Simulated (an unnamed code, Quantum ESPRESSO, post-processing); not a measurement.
# 1T-MgF2, 2 layers, AA' stacking in an electric field, part 5 of 6

Wanted: polarisability and gap of 1T-MgF2, 2 layers, AA' stacking against a perpendicular field.

Quantum ESPRESSO 7.5; plane-wave DFT, vdW-DF-cx, GBRV ultrasoft pseudopotentials made under PBE; geometry and cross-check by the unnamed code with PAW datasets.

So far. Step 11 (Self-consistent run: field 0.3 V/Å): The dipole goes from -0.0040 to 0.0519 e Å, 0.1861 e Å per V/Å. Step 12 (Electrostatic potential): The slope in the vacuum is 0.300 eV/Å for an applied 0.30 V/Å, as it should be.

## (13) Bands along a path: field 0.3 V/Å

Contents of f3.bands.in:

```
&control
  prefix = 'f3.bands'
  outdir = './out'
  pseudo_dir = './pseudo'
  calculation = 'bands'
  tefield = .true.
  dipfield = .true.
/
&system
  ibrav = 0
  nat = 6
  ntyp = 2
  ecutwfc = 40
  ecutrho = 200
  input_dft = 'vdw-df-cx'
  occupations = 'smearing'
  smearing = 'fd'
  degauss = 0.004
  edir = 3
  emaxpos = 0.97
  eopreg = 0.04
  eamp = 0.00583407
  nbnd = 30
/
&electrons
  conv_thr = 1e-07
  mixing_beta = 0.4
  electron_maxstep = 120
  mixing_mode = 'local-TF'
/
ATOMIC_SPECIES
  F   18.9984  f_pbe_v1.4.uspp.F.UPF
  Mg  24.3050  mg_pbe_v1.4.uspp.F.UPF
CELL_PARAMETERS angstrom
  3.09952132888908 -0.00000000000000 0.00000000000000
  -1.54976066444454 2.68426421038964 -0.00000000000000
  0.00000000000000 0.00000000000000 23.87770876400000
ATOMIC_POSITIONS crystal
  F   0.666666666667 0.333333333333 0.370298319666
  Mg  0.000000000000 0.000000000000 0.409866665472
  F   0.333333333333 0.666666666667 0.449123438339
  F   0.666666666667 0.333333333333 0.550933583254
  Mg  0.333333333333 0.666666666667 0.590099570252
  F   -0.000000000000 0.000000000000 0.629678423018
K_POINTS crystal_b
4
  0.0000000000 0.0000000000 0.0000000000 14
  0.5000000000 0.0000000000 0.0000000000 14
  0.3333333333 0.3333333333 0.0000000000 14
  0.0000000000 0.0000000000 0.0000000000 1
```

On the command line:

```console
cp -r out/f3.save out/f3.bands.save
cp out/f3.xml out/f3.bands.xml
OMP_NUM_THREADS=1 mpirun -n 4 pw.x -nk 4 -in f3.bands.in > f3.bands.out
```

Numbers of over 12 decimals in the logs are rounded to 6 here.

Output:

```text
[banner, memory and clock lines left out]
Program PWSCF v.7.5 starts
[citation notice left out]

[...]
bravais-lattice index     =            0
     lattice parameter (alat)  =       5.8572  a.u.
     unit-cell volume          =    1340.6306 (a.u.)^3
     number of atoms/cell      =            6
     number of atomic types    =            2
     number of electrons       =        48.00
     number of Kohn-Sham states=           30
     kinetic-energy cutoff     =      40.0000  Ry
     charge density cutoff     =     200.0000  Ry
     Exchange-correlation= VDW-DF-CX
                           (   1   4  27   0   1   0   0)

[...]
PseudoPot. # 1 for F  read from file:
     ./pseudo/f_pbe_v1.4.uspp.F.UPF
     Pseudo is Ultrasoft, Zval =  7.0
     Generated by new atomic code, or converted to UPF format
     Using radial grid of  799 points,  4 beta functions with:
                l(1) =   0
                l(2) =   0
                l(3) =   1
                l(4) =   1
     Q(r) pseudized with  8 coefficients,  rinner =    0.950   0.950   0.950

     PseudoPot. # 2 for Mg read from file:
     ./pseudo/mg_pbe_v1.4.uspp.F.UPF
     Pseudo is Ultrasoft, Zval = 10.0
     Generated by new atomic code, or converted to UPF format
     Using radial grid of  821 points,  7 beta functions with:
                l(1) =   0
                l(2) =   0
                l(3) =   0
                l(4) =   1
                l(5) =   1
                l(6) =   2
                l(7) =   2
     Q(r) pseudized with  8 coefficients,  rinner =    1.200   1.200   1.200
                                                       1.200   1.200

     atomic species   valence    mass     pseudopotential
     F                 7.00    18.99840     F ( 1.00)
     Mg               10.00    24.30500     Mg( 1.00)

     No symmetry found

[...]
number of k points=    43  Fermi-Dirac smearing, width (Ry)=  0.0040
[...]
Dense  grid:    64073 G-vectors     FFT dimensions: (  27,  27, 216)

     Smooth grid:    45919 G-vectors     FFT dimensions: (  24,  24, 192)

     The potential is recalculated from file :
     ./out/f3.bands.save/charge-density

     negative rho (up, down):  3.019E-04 0.000E+00

     %%%%%%%%%%%%%%%%%%%%%%%%%%%%%%%%%%%%%%%%%%%%%%%%%%%%%%%%%%%%%%%%%%%%%%%%
     %                                                                      %
     % You are using vdW-DF, which was implemented by the Thonhauser group. %
     % possible and the two reviews that describe the various versions:     %
     %                                                                      %
     %                                                                      %
     % If you are calculating stress with vdW-DF, please also cite:         %
     %                                                                      %
     %                                                                      %
     %%%%%%%%%%%%%%%%%%%%%%%%%%%%%%%%%%%%%%%%%%%%%%%%%%%%%%%%%%%%%%%%%%%%%%%%

     %%%%%%%%%%%%%%%%%%%%%%%%%%%%%%%%%%%%%%%%%%%%%%%%%%%%%%%%%%%%%%%%%%%%%%%%
     %                                                                      %
     %  vdW-DF NEWS:                                                        %
     %                                                                      %
     %  * vdW-DF3 is now available. DOI: 10.1021/acs.jctc.0c00471           %
     %    use with input_dft = 'vdW-DF3-opt1' or 'vdW-DF3-opt2'             %
     %                                                                      %
     %  * Unscreened and range-separated hybrid vdW-DF-cx functionals       %
     %    DOI: 10.1063/1.4986522 and 10.1088/1361-648X/ac2ad2               %
     %    use with input_dft = 'vdW-DF-cx0'    and 'vdW-DF-ahcx'            %
     %  * Unscreened and range-separated hybrid vdW-DF2-b86r functionals    %
     %    DOI: 10.1063/1.4986522 and DOI: 10.1103/PhysRevX.12.041003        %
     %    use with input_dft = 'vdW-DF2-br0' and 'vdW-DF2-ahbr'             %
     %                                                                      %
     %%%%%%%%%%%%%%%%%%%%%%%%%%%%%%%%%%%%%%%%%%%%%%%%%%%%%%%%%%%%%%%%%%%%%%%%

     Adding external electric field

     Computed dipole along edir(3) :
        Dipole                0.0980 Ry au,          0.2492 Debye
        Dipole field          0.0009 Ry au,

        E field amplitude [Ha a.u.]:  5.8341E-03
        Potential amp.        0.4258 Ry
        Total length         43.3174 bohr

     Starting wfcs are   26 randomized atomic wfcs +    4 random wfcs

     Band Structure Calculation
     Davidson diagonalization with overlap

     ethr =  2.08E-10,  avg # of iterations = 40.9

     End of band structure calculation

          k = 0.0000 0.0000 0.0000 (  5689 PWs)   bands (ev):

   -76.9289 -76.1514 -43.7081 -43.6644 -43.6644 -42.9301 -42.8872 -42.8872
   -26.4777 -25.7415 -25.5965 -24.8105  -8.3421  -7.5343  -7.3784  -7.3784
    -6.7127  -6.7127  -6.6276  -6.6276  -6.5809  -5.8980  -5.8980  -5.6798
     1.0024   1.6145   2.1708   2.9048   3.7760   4.6045

          k = 0.0357 0.0206 0.0000 (  5673 PWs)   bands (ev):

   -76.9289 -76.1513 -43.7080 -43.6651 -43.6645 -42.9299 -42.8879 -42.8873
   -26.4722 -25.7366 -25.5962 -24.8106  -8.3393  -7.5474  -7.3964  -7.3829
    -6.7309  -6.7158  -6.6874  -6.6314  -6.5356  -5.9193  -5.9005  -5.6653
     1.0397   1.6460   2.2075   2.9376   3.8026   4.6328

[...]
```

Numbers from this step:

```
valence top, on the run's zero : -5.506 eV
gap by band count              : 6.509 eV
```

Band numbers count within the set of bands kept for display. The electronic bands at the labelled points (eV, zero at the highest filled level of the SCF mesh; v1 is the highest filled band, c1 the lowest empty one):

```
  point     v4     v3     v2     v1     c1
      Γ  -1.07  -0.39  -0.39  -0.17   6.51
halfway  -0.95  -0.66  -0.49  -0.01   8.02
      M  -1.07  -0.59  -0.55  -0.24  11.58
halfway  -1.05  -0.80  -0.43  -0.19  12.04
      K  -1.13  -0.89  -0.35  -0.20  12.74
halfway  -0.86  -0.69  -0.55   0.00   8.47
      Γ  -1.07  -0.39  -0.39  -0.17   6.51
```

Upper empty bands that drop with the field can be states of the vacuum, held by the sawtooth; they depend on the cell's width.

Along this path the valence top lies between K and Γ and the conduction bottom at Γ.

## (14) Density by pp.x

The density shows how far the electrons spill into the vacuum.

Contents of f0.rho.in:

```
&inputpp
  prefix = 'f0'
  outdir = './out'
  filplot = 'f0.rho.dat'
  plot_num = 0
/
```

On the command line:

```console
OMP_NUM_THREADS=1 mpirun -n 4 pp.x -in f0.rho.in > f0.rho.out
```

Output:

```text
[banner, memory and clock lines left out]
Program POST-PROC v.7.5 starts

          URL

     ./out/f0.save/

     IMPORTANT: XC functional enforced from input :
     Exchange-correlation= VDW-DF-CX
                           (   1   4  27   0   1   0   0)
     Any further DFT definition will be discarded
     Please, verify this is what you really want

     negative rho (up, down):  3.022E-04 0.000E+00

     %%%%%%%%%%%%%%%%%%%%%%%%%%%%%%%%%%%%%%%%%%%%%%%%%%%%%%%%%%%%%%%%%%%%%%%%
     %                                                                      %
     % You are using vdW-DF, which was implemented by the Thonhauser group. %
     % possible and the two reviews that describe the various versions:     %
     %                                                                      %
     %                                                                      %
     % If you are calculating stress with vdW-DF, please also cite:         %
     %                                                                      %
     %                                                                      %
     %%%%%%%%%%%%%%%%%%%%%%%%%%%%%%%%%%%%%%%%%%%%%%%%%%%%%%%%%%%%%%%%%%%%%%%%

     %%%%%%%%%%%%%%%%%%%%%%%%%%%%%%%%%%%%%%%%%%%%%%%%%%%%%%%%%%%%%%%%%%%%%%%%
     %                                                                      %
     %  vdW-DF NEWS:                                                        %
     %                                                                      %
     %  * vdW-DF3 is now available. DOI: 10.1021/acs.jctc.0c00471           %
     %    use with input_dft = 'vdW-DF3-opt1' or 'vdW-DF3-opt2'             %
     %                                                                      %
     %  * Unscreened and range-separated hybrid vdW-DF-cx functionals       %
     %    DOI: 10.1063/1.4986522 and 10.1088/1361-648X/ac2ad2               %
     %    use with input_dft = 'vdW-DF-cx0'    and 'vdW-DF-ahcx'            %
     %  * Unscreened and range-separated hybrid vdW-DF2-b86r functionals    %
     %    DOI: 10.1063/1.4986522 and DOI: 10.1103/PhysRevX.12.041003        %
     %    use with input_dft = 'vdW-DF2-br0' and 'vdW-DF2-ahbr'             %
     %                                                                      %
     %%%%%%%%%%%%%%%%%%%%%%%%%%%%%%%%%%%%%%%%%%%%%%%%%%%%%%%%%%%%%%%%%%%%%%%%

     Adding external electric field

     Computed dipole along edir(3) :
        Dipole               -0.0075 Ry au,         -0.0190 Debye
        Dipole field         -0.0001 Ry au,

        Potential amp.        0.0061 Ry
        Total length         43.3174 bohr

     Calling punch_plot, plot_num =   0
     Writing data to file  f0.rho.dat
     Message from routine chdens:
     namelist plot not found or invalid, exiting

Note: The following floating-point exceptions are signalling: IEEE_UNDERFLOW_FLAG
Note: The following floating-point exceptions are signalling: IEEE_UNDERFLOW_FLAG
Note: The following floating-point exceptions are signalling: IEEE_UNDERFLOW_FLAG
Note: The following floating-point exceptions are signalling: IEEE_UNDERFLOW_FLAG
```

This step gave:

| Item | Value |
| --- | --- |
| electrons by integration | 48.00 e |

The valence density, planar mean oscillates, so the rows of the table below give means over windows of 1 Å about each position, cut where the curve ends. Its maxima inside the range that stand out by 2 % of the span (Å: e/Å³): 8.8: 1.11, 9.8: 1.83, 10.7: 1.11, 13.2: 1.11, 14.0: 1.84, 15.0: 1.11. Its minima: 9.3: 0.615, 10.3: 0.624, 11.9: 0.0334, 13.6: 0.627, 14.6: 0.615.

Mean over planes. Table of valence density, planar mean by z; means over each step:

z (Å), valence density, planar mean (e/Å³) and a bar:
```
        6       0.00 
        7       0.00 
        8       0.15 ####
        9       0.86 ######################
       10       1.17 ##############################
       11       0.67 #################
       12       0.07 ##
       13       0.75 ###################
       14       1.17 ##############################
       15       0.82 #####################
       16       0.09 ##
       17       0.00 
       18       0.00
```

Valence density in the ca plane at fractional y = 0.000, with atoms of Mg and F within 0.2 Å of it. It is the smooth field of the valence electrons, not physical close to the nuclei.

Values in e/Å³, 5 rows by 16 columns, each cell a mean:
```
 0  0  0  0  0  0  0  0  6  1  0  0  0  3  2  0
 0  0  0  0  0  0  0  0  0  0  0  0  0  0  0  0
 0  0  0  0  0  0  0  0  0  0  0  0  0  0  0  0
 0  0  0  0  0  0  0  0  0  0  0  0  0  1  0  0
 0  0  0  0  0  0  0  0 14  1  0  0  0  5  3  0
```
Columns run along c (16.0 Å, from fractional 0.06 to 0.73 of the cell), rows up along a (3.1 Å). Atoms in or near the plane, at fractional coordinates: Mg at (0.41, 0.00), F at (0.63, 0.00).

The density integrates to 48.000 electrons, as the 48 of the input ask.

## (15) Valence density

Contents of f2.rho.in:

```
&inputpp
  prefix = 'f2'
  outdir = './out'
  filplot = 'f2.rho.dat'
  plot_num = 0
/
```

On the command line:

```console
OMP_NUM_THREADS=1 mpirun -n 4 pp.x -in f2.rho.in > f2.rho.out
```

## (16) Charge moved by a field of 0.2 V/Å

Read from the output:

* largest charge moved across a plane: 6.64e-4 e/Å²
* dipole step: -0.8094 eV

The planar mean oscillates, so the rows of the table below give means over windows of 1 Å about each position, cut where the curve ends. Its maxima inside the range that stand out by 2 % of the span (Å: e/Å³): 8.2: 6.4e-4, 9.0: 2.5e-4, 10.2: 2.1e-4, 10.8: 2.8e-6, 12.6: 5.8e-4, 13.3: 2.5e-4, 14.5: 2.1e-4, 15.1: -4.8e-6. Its minima: 8.7: 2.0e-6, 9.4: -2.2e-4, 10.6: -2.5e-4, 11.3: -5.8e-4, 13.0: -4.2e-6, 13.7: -2.0e-4, 14.9: -2.5e-4, 15.7: -6.5e-4.

Planar mean against z; means over each step:

```csv
z (Å),planar mean (e/Å³)
4,2.8e-8
5,5.0e-7
6,8.0e-6
7,9.0e-5
8,4.7e-4
9,4.2e-5
10,3.2e-5
11,-3.0e-4
12,6.6e-5
13,2.5e-4
14,-1.7e-5
15,-1.3e-4
16,-4.4e-4
17,-6.5e-5
18,-5.0e-6
19,-2.7e-7
20,-1.3e-8
```

The running integral, electrons below z oscillates, so the rows of the table below give means over windows of 1.11 Å about each position, cut where the curve ends. Its maxima inside the range that stand out by 2 % of the span (Å: e/Å²): 9.2: 6.6e-4, 10.3: 6.6e-4, 13.5: 6.6e-4, 14.6: 6.6e-4. Its minima: 9.7: 5.7e-4, 11.8: 2.3e-4, 14.0: 5.7e-4.

The running integral, electrons below z by z; means over each step:

| z (Å) | running integral, electrons below z (e/Å²) |
| --- | --- |
| 3.88 | 9.0e-9 |
| 4.99 | 2.1e-7 |
| 6.10 | 4.8e-6 |
| 7.21 | 7.4e-5 |
| 8.32 | 4.7e-4 |
| 9.43 | 6.2e-4 |
| 10.54 | 6.1e-4 |
| 11.65 | 3.1e-4 |
| 12.76 | 5.2e-4 |
| 13.87 | 6.1e-4 |
| 14.98 | 6.0e-4 |
| 16.09 | 1.9e-4 |
| 17.20 | 1.4e-5 |
| 18.31 | 6.3e-7 |
| 19.42 | 2.3e-8 |

## (17) Polarisability from the dipole between 0 and 0.1 V/A

Read from the output:

* change of slope in the vacuum: 0.10000 eV/Å
* polarisability a cell: 2.680 Å³
* sheet polarisability 4πα/A: 4.048 Å

Change of the potential energy, second field less first against z:

z (Å), change of the potential energy, second field less first (eV) and a bar from the least value:
```
        0     -0.495 #######
        1     -0.891 
        2     -0.791 ##
        3     -0.691 ###
        4     -0.591 #####
        5     -0.491 #######
        6     -0.391 ########
        7     -0.292 ##########
        8     -0.203 ############
        9     -0.150 ############
       10     -0.106 #############
       11     -0.062 ##############
       12      0.005 ###############
       13      0.068 ################
       14      0.111 #################
       15      0.155 #################
       16      0.213 ##################
       17      0.305 ####################
       18      0.404 ######################
       19      0.504 #######################
       20      0.604 #########################
       21      0.704 ###########################
       22      0.804 ############################
       23      0.904 ##############################
```

## (18) Dipole against field

Dipole along the normal, dipole moment against applied field:

| applied field (V/Å) | dipole along the normal, dipole moment (e·Å) |
| --- | --- |
| 0.000 | -0.00396 |
| 0.100 | 0.0147 |
| 0.200 | 0.0333 |
| 0.300 | 0.0519 |

## (19) The same in the unnamed code: field 0.1 V/Å

As a check, the same structure is run in the unnamed code.

Level of this step: plane-wave DFT, PBE, unnamed-code PAW (unnamed code).

Contents of input.yaml:

```yaml
crystal:
  lattice:
    - [3.0995213289, 0.0, 0.0]
    - [-1.5497606644, 2.6842642104, 0.0]
    - [0.0, 0.0, 23.877708764]
  atoms:
    - { symbol: F, position: [0.6666666667, 0.3333333333, 0.3702983197] }
    - { symbol: Mg, position: [0.0, 0.0, 0.4098666655] }
    - { symbol: F, position: [0.3333333333, 0.6666666667, 0.4491234383] }
    - { symbol: F, position: [0.6666666667, 0.3333333333, 0.5509335833] }
    - { symbol: Mg, position: [0.3333333333, 0.6666666667, 0.5900995703] }
    - { symbol: F, position: [0.0, 0.0, 0.629678423] }
kpoints:
  mp_grid: { grid: [12, 12, 1] }
hamiltonian:
  xc: pbe
scf:
  occupations: { method: fermi_dirac, width: 0.054 }
  convergence: { dr2_threshold: 1.0e-09 }
efield:
  axis: 3
  dipole_correction: true
  ramp_position: 0.97
  ramp_width: 0.04
  amplitude: 0.1
output:
  write_potential: true
  write_density: true
  volumetric_format: npy
```

On the command line:

```console
dft run input.yaml --threads 4 --pin off --max-ram 8192MiB --backend cpu --events-out ev --progress --plain --runs-dir out
```

Output:

```text
[...]
Crystal: 6 atoms, lattice volume = 198.661 Å³
Basis set: ecut = 420 eV, 3859 PW (Γ)
Bands: 30, of which v1, the nominal top of the filled ones, is band 24 counted from 1 (23 counted from 0)
Symmetry: 6 space group operations
[...]
k-points: 19 of 144 (time reversal used)
[...]
SCF iter   1: F=—  HF=-7093.103546 eV  |F-HF|=—  |Δ(HF+E_count)|=         —  Δρ=7.07e-2  dr2=8.82e0  ethr=3.10e-3  p=0.036 e·Å  D=3.27e-2 V/Å  ΔV_dip=-0.78 eV  dr2_dipole=6.69e-4  V_vac-E_F(+/−)=9.21/7.87 eV  ⟨swp⟩=8.8  Hψ=3009  notcnv=0
[...]
SCF iter  10: F=-7090.470384 eV  HF=-7090.470384 eV  |F-HF|=3.19e-10  |Δ(HF+E_count)|=   4.06e-9  Δρ=6.51e-7  dr2=3.96e-10  ethr=2.08e-12  p=0.015 e·Å  D=1.35e-2 V/Å  ΔV_dip=-0.32 eV  dr2_dipole=2.09e-12  V_vac-E_F(+/−)=6.86/5.06 eV  ⟨swp⟩=12.7  Hψ=2253  notcnv=0
SCF 1 converged in 10 iterations: F = -7090.470384 eV  dr2 = 3.96e-10
[...]
SCF converged after 10 iterations
Free energy (F): -7090.470384 eV
[...]
Internal energy: -7090.470384 eV  (E = F + TS)
E sigma→0 (E₀):  -7090.470384 eV
Fermi energy:    -2.014533 eV
Dipole field:    D = 0.013456 V/Å  (p = 0.014773 e·Å, saw-weighted, corrected)
Work function:   not extracted (applied field tilts the vacuum); planar V_es + V_field profile in the machine report
[...]
--- Band table (eV; the first three rows and the last of 19) ---
  k-point 0: bands = [... 20 lower, -6.3647, -6.0735, -6.0735, -5.7608, 1.4098, 2.2134, 3.2486, 3.7167, ... 2 higher]
  k-point 1: bands = [... 20 lower, -6.2761, -6.1386, -6.0858, -5.7102, 1.6556, 2.4203, 3.3977, 3.8612, ... 2 higher]
  k-point 2: bands = [... 20 lower, -6.4100, -6.1204, -6.0431, -5.6510, 2.3193, 2.9927, 3.8389, 4.2888, ... 2 higher]
  k-point 18: bands = [... 20 lower, -6.3082, -6.2168, -5.9472, -5.9138, 7.4371, 7.9068, 8.0770, 8.2312, ... 2 higher]
```

The job ended after 2.9 s (4 threads; peak memory 0.52 GiB).

Numbers from this step:

- free energy: -7090.4704 eV
- Fermi energy: -2.015 eV
- gap by band count: 7.051 eV
- dipole along the normal: 0.01477 e·Å

At 0.1 V/Å the unnamed code's dipole is 0.0148 e Å against 0.0147 from pw.x, under another functional.

## (20) Cross-check with the unnamed code: field -0.1 V/Å

input.yaml, as its differences from the input of step 19:

```diff
@@ -24,3 +24,3 @@
   ramp_width: 0.04
-  amplitude: 0.1
+  amplitude: -0.1
 output:
```

Output:

```text
[...]
Crystal: 6 atoms, lattice volume = 198.661 Å³
Basis set: ecut = 420 eV, 3859 PW (Γ)
Bands: 30, of which v1, the nominal top of the filled ones, is band 24 counted from 1 (23 counted from 0)
Symmetry: 6 space group operations
[...]
k-points: 19 of 144 (time reversal used)
[...]
k-point 0: bands = [... 20 lower, -6.3569, -6.1908, -6.1908, -5.8325, 1.3969, 2.1578, 3.2602, 3.7560, ... 2 higher]
  k-point 1: bands = [... 20 lower, -6.3303, -6.2034, -6.2029, -5.7862, 1.6445, 2.3639, 3.4072, 3.9018, ... 2 higher]
  k-point 2: bands = [... 20 lower, -6.4059, -6.2366, -6.0483, -5.7378, 2.3136, 2.9340, 3.8417, 4.3335, ... 2 higher]
  k-point 18: bands = [... 20 lower, -6.2639, -6.2254, -6.0896, -5.9844, 7.4903, 7.6920, 8.0985, 8.2698, ... 2 higher]
[key lines of the parts left out:]
SCF converged after 10 iterations
Free energy (F): -7090.471164 eV
Fermi energy:    -2.070039 eV
Dipole field:    D = -0.020560 V/Å  (p = -0.022572 e·Å, saw-weighted, corrected)
```

Run time: 3 s. Hardware: 4 threads; peak memory 0.51 GiB; 11 s of CPU time.

Read from the output:

* free energy: -7090.4712 eV
* Fermi energy: -2.070 eV
* gap by band count: 7.134 eV
* dipole along the normal: -0.02257 e·Å

## (21) Dipole against field, the unnamed code

Dipole along the normal, dipole moment against applied field:

```csv
applied field (V/Å),"dipole along the normal, dipole moment (e·Å)"
-0.1000,-0.0226
0.0000,-0.00390
0.1000,0.0148
```

(Part 5 of 6 ends here.)

[Logs are printed without paths, hosts, clocks, repeated set-up lines and the standing remarks that a program may print on its own settings, such as how far it seeks lower states.]

[Hosts, paths, dates, database ids (printed as entryN), source tags and the programs' standing remarks are cut or masked in the printed files.]

[Maps of the electrostatic potential energy from the unnamed code leave out the sawtooth potential of an applied field or a dipole correction, so their vacuum need not be flat; planar profiles and work functions include it.]
